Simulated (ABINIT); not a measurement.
# BN (P6_3/mmc): G0W0 in ABINIT against the exchange cutoff, part 2 of 2

Aim: move the exchange cutoff of a G0W0 run on BN (P6_3/mmc) over a wide range.

ABINIT 10.8.3; PBE and many-body steps on it, plane waves. Known limits of the many-body steps: not at the basis limit; coarse k mesh.

So far. Step 2 (Screening, 3×3×2 mesh, 22 bands, screening to 106.1 eV): Local fields lower ε∞ by 5 %. On a Γ-centred mesh this coarse the value itself is usually too large, while a short band sum pulls it down.

The database entry behind the starting cell differs from later determinations by our own check (about 0.3 % short, minor phase), so it need not match the best structure at ambient conditions.

## (5) 14.4 Ha

Level of this step: G0W0 on PBE, plane waves, norm-conserving pseudopotentials (ABINIT).

The self-energy is evaluated for the states that the input lists, and the levels follow from it, in one-shot runs by the linearised quasiparticle equation.

run.abi

```
acell 3*1.0 Angstrom
rprim 
  2.498240000029 -0.000000000007 0.000000000000
  -1.249120000009 2.163539304779 0.000000000000
  0.000000000000 0.000000000000 6.635700000000
ntypat 2
znucl 5 7
natom 4
typat 1 1 2 2
xred 
  0.333333333333 0.666666666667 0.250000000000
  0.666666666667 0.333333333333 0.750000000000
  0.333333333333 0.666666666667 0.750000000000
  0.666666666667 0.333333333333 0.250000000000
pp_dirpath "pseudos"
pseudos "B.upf, N.upf"
ecut 36
ngkpt 3 3 2
nshiftk 1
shiftk 0 0 0
kptopt 1
chksymbreak 0
istwfk *1
occopt 1
irdwfk 1
optdriver 4
nband 22
gwcalctyp 0
ecutsigx 14.4
symsigma 1
nkptgw 2
kptgw 
  0.3333333333 0.3333333333 0.5000000000
  0.0000000000 0.0000000000 0.0000000000
bdgw 
  7 10
  7 10
ecuteps 3.9
irdscr 1
ppmodel 1
indata_prefix "in"
outdata_prefix "out"
tmpdata_prefix "tmp"
```

On the command line:

```
OMP_NUM_THREADS=1 mpirun -n 4 abinit run.abi > log
```

Output:

```text
.Version 10.8.3 of ABINIT. v10.8.2 released Aug 2026.

 Symmetries : space group P6_3/m m c (#194); Bravais hP (primitive hexag.)
[... echo of the input left out ...]
== DATASET  1 ==================================================================
-   mpi_nproc: 4, omp_nthreads: 1 (-1 if OMP is not activated)

--- !DatasetInfo
iteration_state: {dtset: 1, }
dimensions: {natom: 4, nkpt: 6, mband: 22, nsppol: 1, nspinor: 1, nspden: 1, mpw: 2505, }
cutoff_energies: {ecut:  36.0, pawecutdg:  -1.0, }
[...]
Band     E0 <VxcDFT>   SigX SigC(E0)      Z dSigC/dE  Sig(E)    E-E0       E
[...]
9   8.146  -8.633  -4.486  -2.893   0.868  -0.152  -7.545   1.088   9.234
       10  13.178 -13.714  -7.044  -3.493   0.817  -0.224 -11.119   2.595  15.774

== END DATASET(S) ==============================================================
================================================================================

 -outvars: echo values of variables after computation  --------
           etotal      0.0000000000E+00
            nband          22
             nkpt           6
          spgroup         194
 [... the other variables as echoed above ...]

 Calculation completed.
```

The job ended after 2.1 s (4 MPI ranks of Arm Neoverse V2, shared host; peak memory 0.09 GiB; 8 s of CPU time).

Numbers from this step:

| Quantity | Value |
| --- | --- |
| G0W0 gap on the points computed | 5.965 eV |
| starting gap on the mesh | 4.686 eV |
| k of the valence top | 0.3333, 0.3333, 0.5 |
| k of the conduction bottom | 0, 0, 0 |
| least direct G0W0 gap on the computed points | 6.318 eV |

The gap on the mesh goes from 4.69 eV to 5.96 eV, a correction of +1.28 eV.

## (6) 25.2 Ha

run.abi, as its differences from that of step 5:

```diff
@@ -28,3 +28,3 @@
 gwcalctyp 0
-ecutsigx 14.4
+ecutsigx 25.2
 symsigma 1
```

Output:

```text
.Version 10.8.3 of ABINIT. v10.8.2 released Aug 2026.

 Symmetries : space group P6_3/m m c (#194); Bravais hP (primitive hexag.)
[... echo of the input left out ...]
== DATASET  1 ==================================================================
-   mpi_nproc: 4, omp_nthreads: 1 (-1 if OMP is not activated)

--- !DatasetInfo
iteration_state: {dtset: 1, }
dimensions: {natom: 4, nkpt: 6, mband: 22, nsppol: 1, nspinor: 1, nspden: 1, mpw: 2505, }
cutoff_energies: {ecut:  36.0, pawecutdg:  -1.0, }
[...]
Band     E0 <VxcDFT>   SigX SigC(E0)      Z dSigC/dE  Sig(E)    E-E0       E
[...]
9   8.146  -8.633  -4.489  -2.893   0.868  -0.152  -7.547   1.085   9.231
       10  13.178 -13.714  -7.114  -3.493   0.817  -0.224 -11.176   2.538  15.717

== END DATASET(S) ==============================================================
================================================================================

 -outvars: echo values of variables after computation  --------
           etotal      0.0000000000E+00
            nband          22
             nkpt           6
          spgroup         194
 [... the other variables as echoed above ...]

 Calculation completed.
```

Run time: 2.1 s. Hardware: 4 MPI ranks; peak memory 0.09 GiB.

Numbers from this step:

* G0W0 gap on the points computed: 6.012 eV
* starting gap on the mesh: 4.686 eV
* k of the valence top: 0.3333, 0.3333, 0.5
* k of the conduction bottom: 0, 0, 0
* least direct G0W0 gap on the computed points: 6.365 eV

Against the run before, the gap moves by +0.047 eV.

## (7) 36 Ha

run.abi, as its differences from that of step 6:

```diff
@@ -28,3 +28,3 @@
 gwcalctyp 0
-ecutsigx 25.2
+ecutsigx 36
 symsigma 1
```

Output:

```text
.Version 10.8.3 of ABINIT. v10.8.2 released Aug 2026.

 Symmetries : space group P6_3/m m c (#194); Bravais hP (primitive hexag.)
[... echo of the input left out ...]
== DATASET  1 ==================================================================
-   mpi_nproc: 4, omp_nthreads: 1 (-1 if OMP is not activated)

--- !DatasetInfo
iteration_state: {dtset: 1, }
dimensions: {natom: 4, nkpt: 6, mband: 22, nsppol: 1, nspinor: 1, nspden: 1, mpw: 2505, }
cutoff_energies: {ecut:  36.0, pawecutdg:  -1.0, }
[...]
Band     E0 <VxcDFT>   SigX SigC(E0)      Z dSigC/dE  Sig(E)    E-E0       E
[...]
9   8.146  -8.633  -4.490  -2.893   0.868  -0.152  -7.547   1.085   9.231
       10  13.178 -13.714  -7.123  -3.493   0.817  -0.224 -11.183   2.531  15.709

== END DATASET(S) ==============================================================
================================================================================

 -outvars: echo values of variables after computation  --------
           etotal      0.0000000000E+00
            nband          22
             nkpt           6
          spgroup         194
 [... the other variables as echoed above ...]

 Calculation completed.
```

The job ended after 2.1 s (4 MPI ranks; peak memory 0.1 GiB).

Numbers from this step:

```yaml
g0w0_gap_on_the_points_computed: 6.018 eV
starting_gap_on_the_mesh: 4.686 eV
k_of_the_valence_top: 0.3333, 0.3333, 0.5
k_of_the_conduction_bottom: 0, 0, 0
least_direct_g0w0_gap_on_the_computed_points: 6.371 eV
```

Against the run before, the gap moves by +0.006 eV.

## (8) Side by side

Times are wall times on 4 MPI ranks of Arm Neoverse V2, shared host, good to a factor of about two. A run's time includes the screening step that it read.

| run | mesh | bands | screening cutoff (eV) | DFT gap (eV) | gap on the mesh (eV) | direct (eV) | ε∞ used | time |
| --- | --- | --- | --- | --- | --- | --- | --- | --- |
| 3.6 Ha | 3×3×2 | 22 | 106.1 | 4.686 | 5.254 | 5.410 | 4.75 | 4.4 s |
| 7.2 Ha | 3×3×2 | 22 | 106.1 | 4.686 | 5.745 | 6.075 | 4.75 | 4.4 s |
| 14.4 Ha | 3×3×2 | 22 | 106.1 | 4.686 | 5.965 | 6.318 | 4.75 | 4.4 s |
| 25.2 Ha | 3×3×2 | 22 | 106.1 | 4.686 | 6.012 | 6.365 | 4.75 | 4.4 s |
| 36 Ha | 3×3×2 | 22 | 106.1 | 4.686 | 6.018 | 6.371 | 4.75 | 4.5 s |

## (9) Results

| Item | Value |
| --- | --- |
| 3.6 Ha | 5.254 eV |
| 7.2 Ha | 5.745 eV |
| 14.4 Ha | 5.965 eV |
| 25.2 Ha | 6.012 eV |
| 36 Ha | 6.018 eV |
| known limits | not at the basis limit; coarse k mesh |

What this shows: The setting moved: exchange cutoff. From 3.6 Ha to 36 Ha the gap moves by +0.76 eV. It holds to 0.03 eV from 25.2 Ha on. Bands and screening cutoff are coupled, so a series along one setting does not show full convergence. Below the screening cutoff the correlation part is cut too. Bands and cutoff are finite, so the gap is not at the basis limit. The miss can reach some tenths of an eV and take either sign; the mesh is an error of its own. In the G0W0 runs levels were corrected at 2 k points alone, so a gap called «on the mesh» is the least over those, and an edge elsewhere would be missed. The 3×3×2 mesh is coarse for this cell, which bears on the long-range parts of exchange and screening.

[Paths, hosts, dates, memory and timing lines, banners, echoed tables and standing remarks are left out of the program output.]

[Logs are printed without paths, hosts, clocks, repeated set-up lines and the standing remarks that a program may print on its own settings, such as how far it seeks lower states.]

[Runs of the session that timed out or met a known fault of the program may be left out.]

[Hosts, paths, dates, database ids (printed as entryN), source tags and the programs' standing remarks are cut or masked in the printed files.]

[G0W0 gaps are taken among the corrected bands and points alone; a level outside them can change the order at an edge.]

[Where the unnamed code stands beside ABINIT at settings called matched, ABINIT's density can come from a denser mesh and the files from another edition; pairs whose starting gaps differed by over 0.03 eV were left out, so agreement reads better than it is.]
